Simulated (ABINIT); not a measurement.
# KF (Pm-3m): a self-consistent loop beyond G0W0, cycle by cycle, part 2 of 3

Wanted: G0W0 and self-consistent gaps of KF (Pm-3m), with the cost of the cycles.

ABINIT 10.8.3; LDA and many-body steps on it, plane waves. Known limits of the many-body steps: not at the basis limit; coarse k mesh.

So far. Step 5 (evGW0, cycle 1): Against G0W0 in ABINIT (4×4×4 mesh, 40 bands, screening to 106.1 eV, Godby-Needs plasmon pole), the gap moves by +0.741 eV. This first cycle still uses the starting levels; it takes the full correction, at all points of the mesh, and its linearised value is 9.954 eV. Step 6 (evGW0, cycle 2): Against the cycle before, the gap moves by −0.093 eV.

### Step 7. evGW0, cycle 3

Level of this step: evGW0 on LDA, plane waves, norm-conserving pseudopotentials (ABINIT).

Contents of run.abi:

```
acell 3*1.0 Angstrom
rprim 
  3.258955000000 0.000000000000 0.000000000000
  0.000000000000 3.258955000000 0.000000000000
  0.000000000000 0.000000000000 3.258955000000
ntypat 2
znucl 19 9
natom 2
typat 1 2
xred 
  0.000000000000 0.000000000000 0.000000000000
  0.500000000000 0.500000000000 0.500000000000
pp_dirpath "pseudos"
pseudos "K.upf, F.upf"
ecut 36
ngkpt 4 4 4
nshiftk 1
shiftk 0 0 0
kptopt 1
chksymbreak 0
istwfk *1
occopt 1
irdwfk 1
optdriver 4
nband 40
gwcalctyp 10
ecutsigx 36
symsigma 1
nkptgw 10
kptgw 
  0.0000000000 0.0000000000 0.0000000000
  0.2500000000 0.0000000000 0.0000000000
  0.5000000000 0.0000000000 0.0000000000
  0.2500000000 0.2500000000 0.0000000000
  0.5000000000 0.2500000000 0.0000000000
  0.5000000000 0.5000000000 0.0000000000
  0.2500000000 0.2500000000 0.2500000000
  0.5000000000 0.2500000000 0.2500000000
  0.5000000000 0.5000000000 0.2500000000
  0.5000000000 0.5000000000 0.5000000000
bdgw 
  1 14
  1 14
  1 14
  1 14
  1 14
  1 14
  1 14
  1 14
  1 14
  1 14
ecuteps 3.9
irdscr 1
ppmodel 1
irdqps 1
indata_prefix "in"
outdata_prefix "out"
tmpdata_prefix "tmp"
```

Run with:

```
> OMP_NUM_THREADS=1 mpirun -n 4 abinit run.abi > log
```

The program printed:

```text
.Version 10.8.3 of ABINIT. v10.8.2 released Aug 2026.

 Symmetries : space group Pm -3 m (#221); Bravais cP (primitive cubic)
[... echo of the input left out ...]
== DATASET  1 ==================================================================
-   mpi_nproc: 4, omp_nthreads: 1 (-1 if OMP is not activated)

--- !DatasetInfo
iteration_state: {dtset: 1, }
dimensions: {natom: 2, nkpt: 10, mband: 40, nsppol: 1, nspinor: 1, nspden: 1, mpw: 2469, }
cutoff_energies: {ecut:  36.0, pawecutdg:  -1.0, }
[...]
.  kptgw no:  3; Maximum DeltaE = (  -0.404  -0.145) for band index:  2
[...]
.  kptgw no:  9; Maximum DeltaE = (   0.333   0.109) for band index:  1
.  kptgw no: 10; Maximum DeltaE = (   0.457   0.045) for band index:  1

== END DATASET(S) ==============================================================
================================================================================

 -outvars: echo values of variables after computation  --------
           etotal      0.0000000000E+00
            nband          40
             nkpt          10
          spgroup         221
 [... the other variables as echoed above ...]

 Calculation completed.
```

Elapsed: 18 s, on 4 MPI ranks of Arm Neoverse V2, shared host; peak memory 0.88 GiB.

This step gave:

- quasiparticle gap on the mesh: 10.60 eV
- gap of the density functional on the mesh: 5.937 eV
- k of the valence top: 0.5, 0.5, 0
- k of the conduction bottom: 0, 0, 0
- least direct quasiparticle gap on the computed points: 10.65 eV

Against the cycle before, the gap moves by −0.005 eV.

### Step 8. Screening, 4×4×4 mesh, 40 bands, screening to 106.1 eV

This step: RPA screening on LDA, plane waves, norm-conserving pseudopotentials.

Contents of run.abi:

```
acell 3*1.0 Angstrom
rprim 
  3.258955000000 0.000000000000 0.000000000000
  0.000000000000 3.258955000000 0.000000000000
  0.000000000000 0.000000000000 3.258955000000
ntypat 2
znucl 19 9
natom 2
typat 1 2
xred 
  0.000000000000 0.000000000000 0.000000000000
  0.500000000000 0.500000000000 0.500000000000
pp_dirpath "pseudos"
pseudos "K.upf, F.upf"
ecut 36
ngkpt 4 4 4
nshiftk 1
shiftk 0 0 0
kptopt 1
chksymbreak 0
istwfk *1
occopt 1
irdwfk 1
optdriver 3
nband 40
ecuteps 3.9
inclvkb 2
awtr 1
symchi 1
gwcalctyp 10
mbpt_sciss 5.403 eV
nqptdm 1
qptdm 
  0 0 0
indata_prefix "in"
outdata_prefix "out"
tmpdata_prefix "tmp"
```

The program printed:

```text
.Version 10.8.3 of ABINIT. v10.8.2 released Aug 2026.

 Symmetries : space group Pm -3 m (#221); Bravais cP (primitive cubic)
[... echo of the input left out ...]
== DATASET  1 ==================================================================
-   mpi_nproc: 4, omp_nthreads: 1 (-1 if OMP is not activated)

--- !DatasetInfo
iteration_state: {dtset: 1, }
dimensions: {natom: 2, nkpt: 10, mband: 40, nsppol: 1, nspinor: 1, nspden: 1, mpw: 2469, }
cutoff_energies: {ecut:  36.0, pawecutdg:  -1.0, }
electrons: {nelect:   1.60000000E+01, charge:   0.00000000E+00, occopt:   1.00000000E+00, tsmear:   1.00000000E-02, }

 SCREENING: Calculation of the susceptibility and dielectric matrices

 Based on a program developped by R.W. Godby, V. Olevano, G. Onida, and L. Reining.
 Incorporated in ABINIT by V. Olevano, G.-M. Rignanese, and M. Torrent.
.Using double precision arithmetic ; gwpc =  8

[... cell and pseudopotentials left out ...]
--------------------------------------------------------------------------------

 ==== K-mesh for the wavefunctions ====
 Number of points in the irreducible wedge :    10
[... list of points left out ...]
 Together with 48 symmetry operations and time-reversal symmetry
 yields    64 points in the full Brillouin Zone.

 ==== Q-mesh for the screening function ====
 Number of points in the irreducible wedge :    10
[... list of points left out ...]
 Together with 48 symmetry operations and time-reversal symmetry
 yields    64 points in the full Brillouin Zone.

 setmesh: FFT mesh size selected  =    24x   24x   24
          total number of points  =        13824

 vcoul_init : cutoff-mode = AUXILIARY_FUNCTION
 q-points for optical limit:   1
     1)      0.000010    0.000020    0.000030

 Dielectric matrix will be calculated only for some
 selected q points provided by the user through the input variables
 nqptdm and qptdm

- screening: taking advantage of time-reversal symmetry
- Maximum band index for partially occupied states nbvw = 8
- Remaining bands to be divided among processors   nbcw = 32
- Number of bands treated by each node ~8

 rdqps: reading QP wavefunctions of the previous step
        looking for file in_QPS
 file not found, 1st iteration initialized with KS eigenelements

 screening : performing a first self-consistency
 update of the energies in W by a scissor operator
 applying a scissor operator of [eV] :   5.403

 Number of electrons calculated from density =   16.0000; Expected =   16.0000
 average of density, n =  0.068500
 r_s =    1.5161
 omega_plasma =   25.2464 [eV]

 calculating chi0 at frequencies [eV] :
  1    0.000000E+00    0.000000E+00
  2    0.000000E+00    2.524642E+01

--------------------------------------------------------------------------------
  q-point number  1        q = ( 0.000000, 0.000000, 0.000000) [r.l.u.]
--------------------------------------------------------------------------------
[... chi0 elements left out ...]
 For q-point:  0.000010 0.000020 0.000030
  dielectric constant =   1.8081
  dielectric constant without local fields =   1.9411

  Average fulfillment of the sum rule on Im[epsilon] for q-point    1 :     50.75  [%]
[... wings left out ...]
== END DATASET(S) ==============================================================
================================================================================

 -outvars: echo values of variables after computation  --------
           etotal      0.0000000000E+00
            nband          40
             nkpt          10
          spgroup         221
 [... the other variables as echoed above ...]

 Calculation completed.
```

Elapsed: 2.4 s, on 4 MPI ranks; peak memory 0.12 GiB.

This step gave:

* ε∞ with local fields, on this mesh, along the program's q direction: 1.808
* the same without local fields: 1.941
* plasma frequency: 25.25 eV
* plane waves in the screening matrix: 81

This screening uses the functional's bands under a rigid shift, the mean opening of the cycle before.

### Step 9. Screening, 4×4×4 mesh, 40 bands, screening to 106.1 eV

This step: RPA screening on LDA from quasiparticle energies, plane waves, norm-conserving pseudopotentials.

Changes to run.abi since step 8:

```diff
@@ -29,7 +29,15 @@
 symchi 1
+irdqps 1
 gwcalctyp 10
-mbpt_sciss 5.403 eV
-nqptdm 1
+nqptdm 9
 qptdm 
-  0 0 0
+  0.2500000000 0.0000000000 0.0000000000
+  0.5000000000 0.0000000000 0.0000000000
+  0.2500000000 0.2500000000 0.0000000000
+  0.5000000000 0.2500000000 0.0000000000
+  0.5000000000 0.5000000000 0.0000000000
+  0.2500000000 0.2500000000 0.2500000000
+  0.5000000000 0.2500000000 0.2500000000
+  0.5000000000 0.5000000000 0.2500000000
+  0.5000000000 0.5000000000 0.5000000000
 indata_prefix "in"
```

Contents of mrgscr.stdin:

```
2
merged
q0_SCR
out_SCR
1
```

Run with:

```
> OMP_NUM_THREADS=1 mpirun -n 4 abinit run.abi > log; mrgscr < mrgscr.stdin
```

The program printed:

```text
.Version 10.8.3 of ABINIT. v10.8.2 released Aug 2026.

 Symmetries : space group Pm -3 m (#221); Bravais cP (primitive cubic)
[... echo of the input left out ...]
== DATASET  1 ==================================================================
-   mpi_nproc: 4, omp_nthreads: 1 (-1 if OMP is not activated)

--- !DatasetInfo
iteration_state: {dtset: 1, }
dimensions: {natom: 2, nkpt: 10, mband: 40, nsppol: 1, nspinor: 1, nspden: 1, mpw: 2469, }
cutoff_energies: {ecut:  36.0, pawecutdg:  -1.0, }
[...]
q-point number  1        q = ( 0.250000, 0.000000, 0.000000) [r.l.u.]
--------------------------------------------------------------------------------
[... chi0 elements left out ...]
  Average fulfillment of the sum rule on Im[epsilon] for q-point    2 :     73.79  [%]

--------------------------------------------------------------------------------
  q-point number  2        q = ( 0.500000, 0.000000, 0.000000) [r.l.u.]
--------------------------------------------------------------------------------
[... chi0 elements left out ...]
  Average fulfillment of the sum rule on Im[epsilon] for q-point    3 :     64.74  [%]

 [... 7 further q-points ...]
```

It took 4.8 s on 4 MPI ranks; peak memory 0.44 GiB; 19 s of CPU time.

This step gave:

```yaml
plasma_frequency: 25.25 eV
plane_waves_in_the_screening_matrix: 81
```

This screening reads the quasiparticle levels of the cycle before.

### Step 10. evGW, cycle 1

This step: evGW on LDA, plane waves, norm-conserving pseudopotentials.

Changes to run.abi since step 9:

```diff
@@ -23,12 +23,10 @@
 irdwfk 1
-optdriver 3
+optdriver 4
 nband 40
-ecuteps 3.9
-inclvkb 2
-awtr 1
-symchi 1
-irdqps 1
 gwcalctyp 10
-nqptdm 9
-qptdm 
+ecutsigx 36
+symsigma 1
+nkptgw 10
+kptgw 
+  0.0000000000 0.0000000000 0.0000000000
   0.2500000000 0.0000000000 0.0000000000
@@ -42,2 +40,17 @@
   0.5000000000 0.5000000000 0.5000000000
+bdgw 
+  1 14
+  1 14
+  1 14
+  1 14
+  1 14
+  1 14
+  1 14
+  1 14
+  1 14
+  1 14
+ecuteps 3.9
+irdscr 1
+ppmodel 1
+irdqps 1
 indata_prefix "in"
```

Run with:

```
> OMP_NUM_THREADS=1 mpirun -n 4 abinit run.abi > log
```

The program printed:

```text
.Version 10.8.3 of ABINIT. v10.8.2 released Aug 2026.

 Symmetries : space group Pm -3 m (#221); Bravais cP (primitive cubic)
[... echo of the input left out ...]
== DATASET  1 ==================================================================
-   mpi_nproc: 4, omp_nthreads: 1 (-1 if OMP is not activated)

--- !DatasetInfo
iteration_state: {dtset: 1, }
dimensions: {natom: 2, nkpt: 10, mband: 40, nsppol: 1, nspinor: 1, nspden: 1, mpw: 2469, }
cutoff_energies: {ecut:  36.0, pawecutdg:  -1.0, }
[...]
.  kptgw no:  3; Maximum DeltaE = (  -1.641  -0.021) for band index:  1
[...]
.  kptgw no:  9; Maximum DeltaE = (  -1.784   0.001) for band index:  1
.  kptgw no: 10; Maximum DeltaE = (  -1.768  -0.019) for band index:  1

== END DATASET(S) ==============================================================
================================================================================

 -outvars: echo values of variables after computation  --------
           etotal      0.0000000000E+00
            nband          40
             nkpt          10
          spgroup         221
 [... the other variables as echoed above ...]

 Calculation completed.
```

The job ended after 18 s (4 MPI ranks; peak memory 0.88 GiB; 71 s of CPU time).

Numbers from this step:

| Item | Value |
| --- | --- |
| quasiparticle gap on the mesh | 11.68 eV |
| gap of the density functional on the mesh | 5.937 eV |
| k of the valence top | 0.5, 0.5, 0 |
| k of the conduction bottom | 0, 0, 0 |
| least direct quasiparticle gap on the computed points | 11.73 eV |

Against G0W0 in ABINIT (4×4×4 mesh, 40 bands, screening to 106.1 eV, Godby-Needs plasmon pole), the gap moves by +1.724 eV.

### Step 11. Screening, 4×4×4 mesh, 40 bands, screening to 106.1 eV

This step: RPA screening on LDA, plane waves, norm-conserving pseudopotentials.

Contents of run.abi:

```
acell 3*1.0 Angstrom
rprim 
  3.258955000000 0.000000000000 0.000000000000
  0.000000000000 3.258955000000 0.000000000000
  0.000000000000 0.000000000000 3.258955000000
ntypat 2
znucl 19 9
natom 2
typat 1 2
xred 
  0.000000000000 0.000000000000 0.000000000000
  0.500000000000 0.500000000000 0.500000000000
pp_dirpath "pseudos"
pseudos "K.upf, F.upf"
ecut 36
ngkpt 4 4 4
nshiftk 1
shiftk 0 0 0
kptopt 1
chksymbreak 0
istwfk *1
occopt 1
irdwfk 1
optdriver 3
nband 40
ecuteps 3.9
inclvkb 2
awtr 1
symchi 1
gwcalctyp 10
mbpt_sciss 6.513 eV
nqptdm 1
qptdm 
  0 0 0
indata_prefix "in"
outdata_prefix "out"
tmpdata_prefix "tmp"
```

The program printed:

```text
.Version 10.8.3 of ABINIT. v10.8.2 released Aug 2026.

 Symmetries : space group Pm -3 m (#221); Bravais cP (primitive cubic)
[... echo of the input left out ...]
== DATASET  1 ==================================================================
-   mpi_nproc: 4, omp_nthreads: 1 (-1 if OMP is not activated)

--- !DatasetInfo
iteration_state: {dtset: 1, }
dimensions: {natom: 2, nkpt: 10, mband: 40, nsppol: 1, nspinor: 1, nspden: 1, mpw: 2469, }
cutoff_energies: {ecut:  36.0, pawecutdg:  -1.0, }
[...]
[... chi0 elements left out ...]
 For q-point:  0.000010 0.000020 0.000030
  dielectric constant =   1.7688
  dielectric constant without local fields =   1.8928

  Average fulfillment of the sum rule on Im[epsilon] for q-point    1 :     52.31  [%]
[... wings left out ...]
== END DATASET(S) ==============================================================
================================================================================

 -outvars: echo values of variables after computation  --------
           etotal      0.0000000000E+00
            nband          40
             nkpt          10
          spgroup         221
 [... the other variables as echoed above ...]

 Calculation completed.
```

The job ended after 2.4 s (4 MPI ranks; peak memory 0.12 GiB; 9.2 s of CPU time).

Numbers from this step:

| Property | Result |
| --- | --- |
| ε∞ with local fields, on this mesh, along the program's q direction | 1.769 |
| the same without local fields | 1.893 |
| plasma frequency | 25.25 eV |
| plane waves in the screening matrix | 81 |

This screening uses the functional's bands under a rigid shift, the mean opening of the cycle before.

### Step 12. Screening, 4×4×4 mesh, 40 bands, screening to 106.1 eV

This step: RPA screening on LDA from quasiparticle energies, plane waves, norm-conserving pseudopotentials.

Changes to run.abi since step 11:

```diff
@@ -29,7 +29,15 @@
 symchi 1
+irdqps 1
 gwcalctyp 10
-mbpt_sciss 6.513 eV
-nqptdm 1
+nqptdm 9
 qptdm 
-  0 0 0
+  0.2500000000 0.0000000000 0.0000000000
+  0.5000000000 0.0000000000 0.0000000000
+  0.2500000000 0.2500000000 0.0000000000
+  0.5000000000 0.2500000000 0.0000000000
+  0.5000000000 0.5000000000 0.0000000000
+  0.2500000000 0.2500000000 0.2500000000
+  0.5000000000 0.2500000000 0.2500000000
+  0.5000000000 0.5000000000 0.2500000000
+  0.5000000000 0.5000000000 0.5000000000
 indata_prefix "in"
```

mrgscr.stdin is that of step 9.

Run with:

```
> OMP_NUM_THREADS=1 mpirun -n 4 abinit run.abi > log; mrgscr < mrgscr.stdin
```

The program printed:

```text
.Version 10.8.3 of ABINIT. v10.8.2 released Aug 2026.

 Symmetries : space group Pm -3 m (#221); Bravais cP (primitive cubic)
[... echo of the input left out ...]
== DATASET  1 ==================================================================
-   mpi_nproc: 4, omp_nthreads: 1 (-1 if OMP is not activated)

--- !DatasetInfo
iteration_state: {dtset: 1, }
dimensions: {natom: 2, nkpt: 10, mband: 40, nsppol: 1, nspinor: 1, nspden: 1, mpw: 2469, }
cutoff_energies: {ecut:  36.0, pawecutdg:  -1.0, }
[...]
q-point number  1        q = ( 0.250000, 0.000000, 0.000000) [r.l.u.]
--------------------------------------------------------------------------------
[... chi0 elements left out ...]
  Average fulfillment of the sum rule on Im[epsilon] for q-point    2 :     76.27  [%]

--------------------------------------------------------------------------------
  q-point number  2        q = ( 0.500000, 0.000000, 0.000000) [r.l.u.]
--------------------------------------------------------------------------------
[... chi0 elements left out ...]
  Average fulfillment of the sum rule on Im[epsilon] for q-point    3 :     66.72  [%]

 [... 7 further q-points ...]
```

Elapsed: 4.8 s, on 4 MPI ranks; peak memory 0.44 GiB; 19 s of CPU time.

This step gave:

```
plasma frequency                    : 25.25 eV
plane waves in the screening matrix : 81
```

This screening reads the quasiparticle levels of the cycle before.

### Step 13. evGW, cycle 2

This step: evGW on LDA, plane waves, norm-conserving pseudopotentials.

Changes to run.abi since step 12:

```diff
@@ -23,12 +23,10 @@
 irdwfk 1
-optdriver 3
+optdriver 4
 nband 40
-ecuteps 3.9
-inclvkb 2
-awtr 1
-symchi 1
-irdqps 1
 gwcalctyp 10
-nqptdm 9
-qptdm 
+ecutsigx 36
+symsigma 1
+nkptgw 10
+kptgw 
+  0.0000000000 0.0000000000 0.0000000000
   0.2500000000 0.0000000000 0.0000000000
@@ -42,2 +40,17 @@
   0.5000000000 0.5000000000 0.5000000000
+bdgw 
+  1 14
+  1 14
+  1 14
+  1 14
+  1 14
+  1 14
+  1 14
+  1 14
+  1 14
+  1 14
+ecuteps 3.9
+irdscr 1
+ppmodel 1
+irdqps 1
 indata_prefix "in"
```

Run with:

```
> OMP_NUM_THREADS=1 mpirun -n 4 abinit run.abi > log
```

The program printed:

```text
.Version 10.8.3 of ABINIT. v10.8.2 released Aug 2026.

 Symmetries : space group Pm -3 m (#221); Bravais cP (primitive cubic)
[... echo of the input left out ...]
== DATASET  1 ==================================================================
-   mpi_nproc: 4, omp_nthreads: 1 (-1 if OMP is not activated)

--- !DatasetInfo
iteration_state: {dtset: 1, }
dimensions: {natom: 2, nkpt: 10, mband: 40, nsppol: 1, nspinor: 1, nspden: 1, mpw: 2469, }
cutoff_energies: {ecut:  36.0, pawecutdg:  -1.0, }
[...]
.  kptgw no:  3; Maximum DeltaE = (  -0.244   0.104) for band index:  2
[...]
.  kptgw no:  9; Maximum DeltaE = (  -0.251   0.043) for band index:  2
.  kptgw no: 10; Maximum DeltaE = (   0.111   0.038) for band index:  1

== END DATASET(S) ==============================================================
================================================================================

 -outvars: echo values of variables after computation  --------
           etotal      0.0000000000E+00
            nband          40
             nkpt          10
          spgroup         221
 [... the other variables as echoed above ...]

 Calculation completed.
```

The job ended after 18 s (4 MPI ranks; peak memory 0.88 GiB; 71 s of CPU time).

This step gave:

| Item | Value |
| --- | --- |
| quasiparticle gap on the mesh | 11.82 eV |
| gap of the density functional on the mesh | 5.937 eV |
| k of the valence top | 0.5, 0.5, 0 |
| k of the conduction bottom | 0, 0, 0 |
| least direct quasiparticle gap on the computed points | 11.88 eV |

Against the cycle before, the gap moves by +0.146 eV.

### Step 14. Screening, 4×4×4 mesh, 40 bands, screening to 106.1 eV

This step: RPA screening on LDA, plane waves, norm-conserving pseudopotentials.

Contents of run.abi:

```
acell 3*1.0 Angstrom
rprim 
  3.258955000000 0.000000000000 0.000000000000
  0.000000000000 3.258955000000 0.000000000000
  0.000000000000 0.000000000000 3.258955000000
ntypat 2
znucl 19 9
natom 2
typat 1 2
xred 
  0.000000000000 0.000000000000 0.000000000000
  0.500000000000 0.500000000000 0.500000000000
pp_dirpath "pseudos"
pseudos "K.upf, F.upf"
ecut 36
ngkpt 4 4 4
nshiftk 1
shiftk 0 0 0
kptopt 1
chksymbreak 0
istwfk *1
occopt 1
irdwfk 1
optdriver 3
nband 40
ecuteps 3.9
inclvkb 2
awtr 1
symchi 1
gwcalctyp 10
mbpt_sciss 6.658 eV
nqptdm 1
qptdm 
  0 0 0
indata_prefix "in"
outdata_prefix "out"
tmpdata_prefix "tmp"
```

The program printed:

```text
.Version 10.8.3 of ABINIT. v10.8.2 released Aug 2026.

 Symmetries : space group Pm -3 m (#221); Bravais cP (primitive cubic)
[... echo of the input left out ...]
== DATASET  1 ==================================================================
-   mpi_nproc: 4, omp_nthreads: 1 (-1 if OMP is not activated)

--- !DatasetInfo
iteration_state: {dtset: 1, }
dimensions: {natom: 2, nkpt: 10, mband: 40, nsppol: 1, nspinor: 1, nspden: 1, mpw: 2469, }
cutoff_energies: {ecut:  36.0, pawecutdg:  -1.0, }
[...]
[... chi0 elements left out ...]
 For q-point:  0.000010 0.000020 0.000030
  dielectric constant =   1.7640
  dielectric constant without local fields =   1.8869

  Average fulfillment of the sum rule on Im[epsilon] for q-point    1 :     52.51  [%]
[... wings left out ...]
== END DATASET(S) ==============================================================
================================================================================

 -outvars: echo values of variables after computation  --------
           etotal      0.0000000000E+00
            nband          40
             nkpt          10
          spgroup         221
 [... the other variables as echoed above ...]

 Calculation completed.
```

It took 2.4 s on 4 MPI ranks; peak memory 0.12 GiB.

Numbers from this step:

```
ε∞ with local fields, on this mesh, along the program's q direction : 1.764
the same without local fields                                       : 1.887
plasma frequency                                                    : 25.25 eV
plane waves in the screening matrix                                 : 81
```

This screening uses the functional's bands under a rigid shift, the mean opening of the cycle before.

[end of part 2 of 3]

[Paths, hosts, dates, memory and timing lines, banners, echoed tables and standing remarks are left out of the program output.]

[Logs are printed without paths, hosts, clocks, repeated set-up lines and the standing remarks that a program may print on its own settings, such as how far it seeks lower states.]

[Runs of the session that timed out or met a known fault of the program may be left out.]

[Hosts, paths, dates, database ids (printed as entryN), source tags and the programs' standing remarks are cut or masked in the printed files.]

[G0W0 gaps are taken among the corrected bands and points alone; a level outside them can change the order at an edge.]

[Where the unnamed code stands beside ABINIT at settings called matched, ABINIT's density can come from a denser mesh and the files from another edition; pairs whose starting gaps differed by over 0.03 eV were left out, so agreement reads better than it is.]
